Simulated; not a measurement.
# Electron–phonon scattering in CeBRh3 (Pm-3m)

Aim: how strongly do electrons couple to phonons in CeBRh3 (Pm-3m), and what resistivity does that give?

Main program and level: unnamed code; DFT PBEsol, scalar-relativistic, plane waves, PAW, the trivalent lanthanide norm-conserving with 4f in the core; PAW set nc+soft_1.

**What experiment says.**

“Magnetic Behavior in RRhX (R = rare earths; X=B, C) Compounds” (2009, arxiv:0909.0460) reports for CeRh3B, by heat capacity below 10 K, C/T vs T2 (arc melted polycrystal): Sommerfeld coefficient γ (electronic heat capacity coefficient per formula unit, approximate) 10 mJ/(mol K²).

## 1. The starting structure

It takes space group Pm-3m (No. 221, cubic). Conventional cell: a = 4.213 Å, b = 4.213 Å, c = 4.213 Å, α = 90.00°, β = 90.00°, γ = 90.00°. Nearest to Ce lie 12 Rh at 2.98 Å and 8 B at 3.65 Å. Nearest to B lie 6 Rh at 2.11 Å and 8 Ce at 3.65 Å. Rh has 2 B at 2.11 Å and 8 Rh at 2.98 Å and 4 Ce at 2.98 Å nearest. Farther neighbours are not listed.

## 2. Relaxing cell and atoms

Lattice constant and positions set the bands and the force constants, so the cell is relaxed first.

File input.yaml:

```yaml
crystal:
  lattice:
    - [4.213, 0.0, 0.0]
    - [0.0, 4.213, 0.0]
    - [0.0, 0.0, 4.213]
  atoms:
    - { symbol: Ce, position: [0.0, 0.0, 0.0] }
    - { symbol: B, position: [0.5, 0.5, 0.5] }
    - { symbol: Rh, position: [0.0, 0.5, 0.5] }
    - { symbol: Rh, position: [0.5, 0.0, 0.5] }
    - { symbol: Rh, position: [0.5, 0.5, 0.0] }
kpoints:
  mp_grid: { grid: [6, 6, 6] }
hamiltonian:
  xc: pbesol
  pseudopotentials:
    kind: paw
    paw:
      Ce: "pseudopotentials/pbe/nc/lanthanide_3plus/Ce.nc.paw"
      folder: soft_1
    xc_functional: pbe
scf:
  occupations: { method: gaussian, width: 0.1 }
output:
  forces: true
  stress: true
  eigenvalues: true
relax:
  adjacent_minimum: "off"
  f_tol: 0.005
  max_steps: 80
  cell: { stress_tol: 0.05 }
```

The run is started by

```sh
$ dft run input.yaml --threads 8 --pin off --max-ram 20480MiB --backend cpu --events-out ev --progress --plain --runs-dir out
```

Numbers of over 12 decimals in the logs are rounded to 6 here.

Output:

```text
Ce: read from a norm-conserving record beside PAW files; such a site has no one-centre terms, and under a hybrid no exact exchange with its core (scaled_semilocal), whatever hamiltonian.pseudopotentials.frozen_core_exchange says
Engine: dft, aarch64-unknown-linux-gnu
Pseudopotentials: kind: paw
Pseudopotential: Ce, nc, valence charge 11, recommended cutoff 653.07327 eV (normal), <dir>
Pseudopotential: B, paw, valence charge 3, recommended cutoff 420 eV (normal), soft_1/B.paw
Pseudopotential: Rh, paw, valence charge 17, recommended cutoff 420 eV (normal), soft_1/Rh.paw
Functional definition: PBEsol
  exchange = pbesol_x
  correlation = pbesol_c
Crystal: 5 atoms, lattice volume = 74.778 Å³
Basis set: ecut = 653.07327 eV, 2897 PW (Γ), exchange–correlation on 72×72×72 points (8 copies of the dense FFT grid, shifted against one another)
Bands: 39, of which v1, the nominal top of the filled ones, is band 33 counted from 1 (32 counted from 0)
Symmetry: 48 space group operations
Space group: Pm-3m (ITA 221), of the structure as read, at distance tolerance 4.2e-5 Å
k-points: 20 of 216
Non-local potential: Ce, projectors of the file, l = 0: 2, l = 1: 2, l = 2: 2, l = 3: 1
Non-local potential: B, projectors of the file, l = 0: 2, l = 1: 2, l = 2: 1
Non-local potential: Rh, projectors of the file, l = 0: 3, l = 1: 2, l = 2: 2, l = 3: 1
PAW form: soft (Blöchl's): semilocal exchange-correlation on the pseudo side does not see the compensation charge
PAW frozen core: B, regenerated for the run's functional, and the local potential with it (the file was generated under x = pbe(κ = 0.804, μ = 0.219515), c = pbe(β = 0.066725))
PAW frozen core: Rh, regenerated for the run's functional, and the local potential with it (the file was generated under x = pbe(κ = 0.804, μ = 0.219515), c = pbe(β = 0.066725))
PAW one-centre angular grid: B, 110 points (default); XC on 64 Gauss nodes
PAW one-centre angular grid: Rh, 590 points (default); XC on 64 Gauss nodes
Initial density: superposition of atomic densities (chi_scale 0.1, normalization cell, long waves kept (reshape's long-wave potential 0.00 eV rms))
Initial wavefunctions: pseudopotential atomic-orbital guess
Functional: x = pbesol(κ = 0.804, μ = 0.123457), c = pbesol(β = 0.046)
SCF iter   1: F=—  HF=-20150.911344 eV  |F-HF|=—  |Δ(HF+E_count)|=         —  Δρ=2.06e-1  dr2=4.74e1  ethr=3.10e-3  ⟨swp⟩=5.3  Hψ=2524  notcnv=0
preconditioner: auto → Kerker (q_TF=auto, 2.665 Å⁻¹)  [metal: Δε(μ)=0.065 eV  Ē_g=7.873 eV  σ=0.100 eV  W_gap=0.32  n_scr=26 (ndim 8)  ℏωp=26.8 eV  f_vac=0.000  D(μ)=3.52/eV (n_scr^D=26)]
SCF iter   2: F=—  HF=-20143.907024 eV  |F-HF|=—  |Δ(HF+E_count)|=    7.00e0  Δρ=7.78e-2  dr2=6.90e0  ethr=3.10e-3  ⟨swp⟩=3.0  Hψ=1705  notcnv=0  defer=25
SCF iter   3: F=—  HF=-20142.728414 eV  |F-HF|=—  |Δ(HF+E_count)|=    1.18e0  Δρ=1.22e-2  dr2=9.67e-2  ethr=3.10e-3  ⟨swp⟩=2.8  Hψ=1335  notcnv=0  defer=23
SCF iter   4: F=—  HF=-20142.711528 eV  |F-HF|=—  |Δ(HF+E_count)|=   1.69e-2  Δρ=1.80e-3  dr2=2.93e-3  ethr=1.49e-4  ⟨swp⟩=2.1  Hψ=1488  notcnv=0  defer=23
SCF iter   5: F=—  HF=-20142.711094 eV  |F-HF|=—  |Δ(HF+E_count)|=   4.34e-4  Δρ=5.73e-4  dr2=3.09e-4  ethr=4.50e-6  ⟨swp⟩=2.4  Hψ=1130  notcnv=0  defer=23
SCF iter   6: F=—  HF=-20142.711035 eV  |F-HF|=—  |Δ(HF+E_count)|=   5.83e-5  Δρ=1.34e-4  dr2=2.48e-5  ethr=4.75e-7  ⟨swp⟩=2.1  Hψ=1062  notcnv=0  defer=23
SCF iter   7: F=—  HF=-20142.711029 eV  |F-HF|=—  |Δ(HF+E_count)|=   6.59e-6  Δρ=4.31e-5  dr2=1.87e-6  ethr=3.81e-8  ⟨swp⟩=2.0  Hψ=1008  notcnv=0  defer=23
SCF iter   8: F=-20142.711028 eV  HF=-20142.711028 eV  |F-HF|=1.25e-8  |Δ(HF+E_count)|=   6.12e-7  Δρ=5.07e-6  dr2=2.34e-8  ethr=1.54e-10  ⟨swp⟩=9.2  Hψ=3603  notcnv=0
SCF 1 converged in 8 iterations: F = -20142.711028 eV  dr2 = 2.34e-8
  greatest PAW one-centre occupation: 0.999 electrons in one spin orbital (limit 2), on the Rh atom at site 2 (counted from 0), in its partial waves of l = 0
relax step   1: F+E_penalty+E_count = -20142.71102813 eV  Δ(F+E_penalty+E_count) = +0.000e0 eV  max|allowed force component| = 3.088e-28 eV/Å  Δτ_max = 0.0000 Å  P = +2.521 GPa  Ω = 74.778 Å³  (8 SCF iters, dr2 threshold 1.00e-7 eV, accepted)
Crystal: 5 atoms, lattice volume = 76.326 Å³
Basis set: ecut = 653.07327 eV, 2945 PW (Γ), exchange–correlation on 72×72×72 points (8 copies of the dense FFT grid, shifted against one another)
Initial density: handed on by an earlier stage of this run
Initial wavefunctions: those handed on with the density
iter 1 solved again at ethr=2.81e-5 eV; its pass at ethr=3.10e-3 eV (dr2=1.82e-2 eV) is discarded
SCF iter   1: F=—  HF=-20142.720034 eV  |F-HF|=—  |Δ(HF+E_count)|=         —  Δρ=4.13e-3  dr2=1.96e-2  ethr=2.81e-5  ⟨swp⟩=1.1  Hψ=3377  notcnv=0
preconditioner: auto → Kerker (q_TF=auto, 2.656 Å⁻¹)  [metal: Δε(μ)=0.103 eV  Ē_g=7.804 eV  σ=0.100 eV  W_gap=0.47  n_scr=26 (ndim 8)  ℏωp=26.5 eV  f_vac=0.000  D(μ)=4.10/eV (n_scr^D=32)]
SCF iter   2: F=—  HF=-20142.716854 eV  |F-HF|=—  |Δ(HF+E_count)|=   3.18e-3  Δρ=1.82e-3  dr2=3.79e-3  ethr=2.81e-5  ⟨swp⟩=1.1  Hψ=790  notcnv=0
SCF iter   3: F=—  HF=-20142.716105 eV  |F-HF|=—  |Δ(HF+E_count)|=   7.49e-4  Δρ=4.00e-4  dr2=1.16e-4  ethr=5.83e-6  ⟨swp⟩=2.0  Hψ=1025  notcnv=0
SCF iter   4: F=—  HF=-20142.716077 eV  |F-HF|=—  |Δ(HF+E_count)|=   2.78e-5  Δρ=6.17e-5  dr2=5.08e-6  ethr=1.78e-7  ⟨swp⟩=2.3  Hψ=1208  notcnv=0
iter 5 did not close the SCF: its close was put off for the readings that it lacked (scf_convergence_deferred on its scf_iter line)
SCF iter   5: F=-20142.716076 eV  HF=-20142.716076 eV  |F-HF|=1.88e-7  |Δ(HF+E_count)|=   7.16e-7  Δρ=1.83e-5  dr2=3.14e-7  ethr=7.82e-9  ⟨swp⟩=2.0  Hψ=978  notcnv=0
SCF iter   6: F=-20142.716076 eV  HF=-20142.716076 eV  |F-HF|=2.98e-9  |Δ(HF+E_count)|=   7.72e-8  Δρ=2.75e-6  dr2=5.89e-9  ethr=4.84e-10  ⟨swp⟩=2.4  Hψ=2642  notcnv=0
SCF 2 converged in 6 iterations: F = -20142.716076 eV  dr2 = 5.89e-9
  greatest PAW one-centre occupation: 0.999 electrons in one spin orbital (limit 2), on the Rh atom at site 4 (counted from 0), in its partial waves of l = 0
relax step   2: F+E_penalty+E_count = -20142.71607604 eV  Δ(F+E_penalty+E_count) = -5.048e-3 eV  max|allowed force component| = 1.620e-29 eV/Å  Δτ_max = 0.0000 Å  P = -1.388 GPa  Ω = 76.326 Å³  energy of the carried Pulay correction = -6.090e-5 eV  (6 SCF iters, dr2 threshold 5.00e-7 eV, accepted)
Crystal: 5 atoms, lattice volume = 75.769 Å³
iter 1 solved again at ethr=3.85e-6 eV; its pass at ethr=3.10e-3 eV (dr2=2.50e-3 eV) is discarded
SCF iter   1: F=—  HF=-20142.719085 eV  |F-HF|=—  |Δ(HF+E_count)|=         —  Δρ=1.49e-3  dr2=2.53e-3  ethr=3.85e-6  ⟨swp⟩=2.5  Hψ=2959  notcnv=0
preconditioner: auto → Kerker (q_TF=auto, 2.659 Å⁻¹)  [metal: Δε(μ)=0.106 eV  Ē_g=7.830 eV  σ=0.100 eV  W_gap=0.48  n_scr=26 (ndim 8)  ℏωp=26.6 eV  f_vac=0.000  D(μ)=4.09/eV (n_scr^D=32)]
SCF iter   2: F=—  HF=-20142.718683 eV  |F-HF|=—  |Δ(HF+E_count)|=   4.03e-4  Δρ=6.57e-4  dr2=4.93e-4  ethr=3.85e-6  ⟨swp⟩=1.1  Hψ=789  notcnv=0
SCF iter   3: F=—  HF=-20142.718588 eV  |F-HF|=—  |Δ(HF+E_count)|=   9.49e-5  Δρ=1.39e-4  dr2=1.46e-5  ethr=7.59e-7  ⟨swp⟩=2.0  Hψ=1012  notcnv=0
iter 4 did not close the SCF: its close was put off for the readings that it lacked (scf_convergence_deferred on its scf_iter line)
SCF iter   4: F=-20142.718583 eV  HF=-20142.718584 eV  |F-HF|=3.14e-7  |Δ(HF+E_count)|=   3.99e-6  Δρ=2.05e-5  dr2=4.97e-7  ethr=2.25e-8  ⟨swp⟩=2.1  Hψ=1110  notcnv=0
iter 5 did not close the SCF: its close was put off for the readings that it lacked (scf_convergence_deferred on its scf_iter line)
SCF iter   5: F=-20142.718584 eV  HF=-20142.718584 eV  |F-HF|=1.90e-8  |Δ(HF+E_count)|=   6.62e-8  Δρ=5.57e-6  dr2=3.11e-8  ethr=7.65e-10  ⟨swp⟩=2.1  Hψ=995  notcnv=0
SCF iter   6: F=-20142.718584 eV  HF=-20142.718584 eV  |F-HF|=2.18e-10  |Δ(HF+E_count)|=   8.01e-9  Δρ=9.42e-7  dr2=5.48e-10  ethr=4.78e-11  ⟨swp⟩=1.9  Hψ=2233  notcnv=0
SCF 3 converged in 6 iterations: F = -20142.718584 eV  dr2 = 5.48e-10
  greatest PAW one-centre occupation: 0.999 electrons in one spin orbital (limit 2), on the Rh atom at site 3 (counted from 0), in its partial waves of l = 0
relax step   3: F+E_penalty+E_count = -20142.71858371 eV  Δ(F+E_penalty+E_count) = -2.508e-3 eV  max|allowed force component| = 3.224e-29 eV/Å  Δτ_max = 0.0000 Å  P = -0.033 GPa  Ω = 75.769 Å³  energy of the carried Pulay correction = -3.913e-5 eV  (6 SCF iters, dr2 threshold 5.00e-7 eV, accepted)
Initial wavefunctions: pseudopotential atomic-orbital guess (no wavefunctions were taken with the density)
iter 1 solved again at ethr=1.45e-7 eV; its pass at ethr=3.10e-3 eV (dr2=9.44e-5 eV) is discarded
SCF iter   1: F=—  HF=-20142.718615 eV  |F-HF|=—  |Δ(HF+E_count)|=         —  Δρ=1.05e-4  dr2=1.14e-7  ethr=1.45e-7  ⟨swp⟩=3.0  Hψ=4557  notcnv=0
preconditioner: auto → Kerker (q_TF=auto, 2.659 Å⁻¹)  [metal: Δε(μ)=0.106 eV  Ē_g=7.833 eV  σ=0.100 eV  W_gap=0.48  n_scr=26 (ndim 8)  ℏωp=26.6 eV  f_vac=0.000  D(μ)=4.06/eV (n_scr^D=32)]
SCF iter   2: F=—  HF=-20142.718620 eV  |F-HF|=—  |Δ(HF+E_count)|=   4.98e-6  Δρ=5.33e-5  dr2=2.94e-8  ethr=1.75e-10  ⟨swp⟩=3.0  Hψ=1614  notcnv=0
SCF iter   3: F=—  HF=-20142.718622 eV  |F-HF|=—  |Δ(HF+E_count)|=   1.36e-6  Δρ=6.81e-7  dr2=9.55e-11  ethr=4.52e-11  ⟨swp⟩=1.0  Hψ=780  notcnv=0
iter 4 did not close the SCF: its close was put off for the readings that it lacked (scf_convergence_deferred on its scf_iter line)
SCF iter   4: F=-20142.718622 eV  HF=-20142.718622 eV  |F-HF|=7.28e-12  |Δ(HF+E_count)|=  1.46e-11  Δρ=1.87e-7  dr2=1.03e-11  ethr=1.00e-12  ⟨swp⟩=1.4  Hψ=825  notcnv=0
iter 5 did not close the SCF: its close was put off for the readings that it lacked (scf_convergence_deferred on its scf_iter line)
SCF iter   5: F=-20142.718622 eV  HF=-20142.718622 eV  |F-HF|=3.64e-12  |Δ(HF+E_count)|=    0.00e0  Δρ=4.66e-8  dr2=1.04e-12  ethr=1.00e-12  ⟨swp⟩=1.0  Hψ=780  notcnv=0
iter 6 did not close the SCF: its close was put off for the readings that it lacked (scf_convergence_deferred on its scf_iter line)
SCF iter   6: F=-20142.718622 eV  HF=-20142.718622 eV  |F-HF|=7.28e-12  |Δ(HF+E_count)|=    0.00e0  Δρ=1.24e-8  dr2=1.04e-13  ethr=1.00e-12  ⟨swp⟩=1.0  Hψ=780  notcnv=0
iter 7 did not close the SCF: its close was put off for the readings that it lacked (scf_convergence_deferred on its scf_iter line)
SCF iter   7: F=-20142.718622 eV  HF=-20142.718622 eV  |F-HF|=3.64e-12  |Δ(HF+E_count)|=    0.00e0  Δρ=5.72e-9  dr2=1.53e-14  ethr=1.00e-12  ⟨swp⟩=1.0  Hψ=780  notcnv=0
SCF iter   8: F=-20142.718622 eV  HF=-20142.718622 eV  |F-HF|=0.00e0  |Δ(HF+E_count)|=  7.28e-12  Δρ=1.95e-9  dr2=2.28e-15  ethr=1.00e-12  ⟨swp⟩=2.0  Hψ=1753  notcnv=0
SCF 4 converged in 8 iterations: F = -20142.718622 eV  dr2 = 2.28e-15
relax step   4: F+E_penalty+E_count = -20142.71862168 eV  Δ(F+E_penalty+E_count) = -3.797e-5 eV  max|allowed force component| = 1.483e-29 eV/Å  Δτ_max = 0.0000 Å  P = -0.033 GPa  Ω = 75.769 Å³  stress off target by 3.28e-2 GPa  SCF on the basis re-selected at this cell (its energy is not comparable with the rows above)  (8 SCF iters)
basis re-selected at this cell: Δ(F+E_penalty+E_count) = -3.797e-5 eV, ΔP = +0.000 GPa vs the last step (what re-selecting the basis moved, of the pressure what is left beyond the Pulay correction that the steps carried, after the strain that the cell walked since its last selection, with what the two solves' SCF thresholds leave and, on support functions, any second-order correction that the steps lacked; it is no m [...]
SCF converged after 8 iterations
Free energy (F): -20142.718622 eV
Harris-Foulkes:  -20142.718622 eV  (|F-HF|=0.00e0)
Internal energy: -20142.698316 eV  (E = F + TS)
E sigma→0 (E₀):  -20142.708469 eV
Entropy (-TS):   -0.020305 eV (-4.061 meV/atom)
Fermi energy:    17.896346 eV
--- Per-component energies (eV) ---
  E_band       = -388.254120
  E_kinetic    = 1893.593914
  E_local      = -5940.432001  (includes V_loc(G=0)·N_el)
  E_nonlocal   = 980.506941
  E_hartree    = 2260.869624
  E_xc         = -856.062066
  E_vxc        = -968.737803  (∫ρ·V_xc dr)
  E_paw        = -10698.210427  (= ΣΔE_a)
  E_vpaw       = -874.923615  (= ΣTr[D̂ρ^β])
  E_aug_tail   = -0.000802  (compensation charges beyond the density's cutoff)
  E_ewald      = -7783.806811
  E_core_change = 0.843312  (= ΣΔE_core)
  E_smearing   = -0.020305  (= −TS)
  E_closure    = 0.000000  (closes the sum)
  Σ components = -20142.718622   (vs F -20142.718622, Δ=0.00e0)
--- Forces (eV/Å), atoms counted from 1 ---
  atom   1  Ce    -0.00000000     0.00000000    -0.00000000
  atom   2  B      0.00000000    -0.00000000    -0.00000000
  atom   3  Rh     0.00000000    -0.00000000     0.00000000
  atom   4  Rh    -0.00000000    -0.00000000     0.00000000
  atom   5  Rh     0.00000000     0.00000000    -0.00000000
  max |Σ_I F_I| component: 1.21e-29 eV/Å
--- Stress (GPa, compression-positive) ---
       -0.032809       0.000000      -0.000000
        0.000000      -0.032809      -0.000000
       -0.000000      -0.000000      -0.032809
  P = ⅓ Tr σ = -0.0328 GPa (-0.328 kbar)
--- Band table (eV; the first three rows and the last of 20) ---
  k-point 0: bands = [... 29 lower, 17.3747, 17.3747, 18.1264, 18.1613, 18.1613, 18.1613, 21.5391, 21.5391, ... 2 higher]
  k-point 1: bands = [... 29 lower, 16.7027, 17.6547, 17.9363, 18.1619, 18.8854, 18.8854, 21.4207, 21.9649, ... 2 higher]
  k-point 2: bands = [... 29 lower, 16.6925, 17.2040, 17.4459, 18.1630, 19.5320, 19.5320, 21.1495, 21.9758, ... 2 higher]
  k-point 19: bands = [... 29 lower, 17.9898, 17.9898, 17.9898, 19.9244, 19.9244, 19.9244, 20.6560, 20.6560, ... 2 higher]
--- Relaxed structure (3 steps of the walk, 3 accepted, 1 SCFs on fresh bases) ---
  F+E_penalty+E_count = -20142.71862168 eV   max|allowed force component| = 1.483e-29 eV/Å   (the final SCF, on the basis selected at the relaxed cell)
  cell:  # Å, volume = 75.7690 Å³
    - [4.231527, 0, 0.0]
    - [0, 4.231527, 0]
    - [0, 0, 4.231527]
  atoms:
    - { symbol: Ce, position: [0, 0, 0] }
    - { symbol: B, position: [0.5, 0.5, 0.5] }
    - { symbol: Rh, position: [0, 0.5, 0.5] }
    - { symbol: Rh, position: [0.5, 0, 0.5] }
    - { symbol: Rh, position: [0.5, 0.5, 0] }
```

Wall time 4.3 s (8 threads of Arm Neoverse V1, shared host); peak memory 0.59 GiB.

The files freeze the 4f shell of Ce into the core, so its moment is left out.

Relaxation path:

```csv
step,energy less that of the first step (eV),largest force component (eV/Å),pressure (GPa),volume (Å³)
1,0.0000,0.0000,2.52,74.78
2,-0.0050,0.0000,-1.39,76.33
3,-0.0076,0.0000,-0.03,75.77
4*,-0.0076,0.0000,-0.03,75.77
```

Relaxation steps marked * repeat the geometry before them on a plane-wave basis chosen anew for their cell, so energy and pressure can jump there.

Forces are held to the 48 operations that the run works with; a distortion that breaks them can't arise in this run.

```csv
"conventional cell, symmetrised",before,after,change
a (Å),4.213,4.232,+0.4 %
b (Å),4.213,4.232,+0.4 %
c (Å),4.213,4.232,+0.4 %
volume (Å³/atom),14.96,15.15,+1.3 %
```

The relaxed structure:

```xyz
5
Lattice="4.2315 0.0000 0.0000 0.0000 4.2315 0.0000 0.0000 0.0000 4.2315" Properties=species:S:1:pos:R:3 pbc="T T T"
Ce    0.0000    0.0000    0.0000
B     2.1158    2.1158    2.1158
Rh    0.0000    2.1158    2.1158
Rh    2.1158    0.0000    2.1158
Rh    2.1158    2.1158    0.0000
```

Numbers from this step:

- pressure: -0.03281 GPa
- volume per atom: 15.15 Å³/atom
- metallic on mesh: yes
- gap on the k-mesh: 0 eV

The largest force is now zero by symmetry and the largest stress component 0.033 GPa, small enough for phonons.

[end of part 1 of 3]

[Logs are printed without paths, hosts, clocks, repeated set-up lines and the standing remarks that a program may print on its own settings, such as how far it seeks lower states.]

[Hosts, paths, dates, database ids (printed as entryN), source tags and the programs' standing remarks are cut or masked in the printed files.]
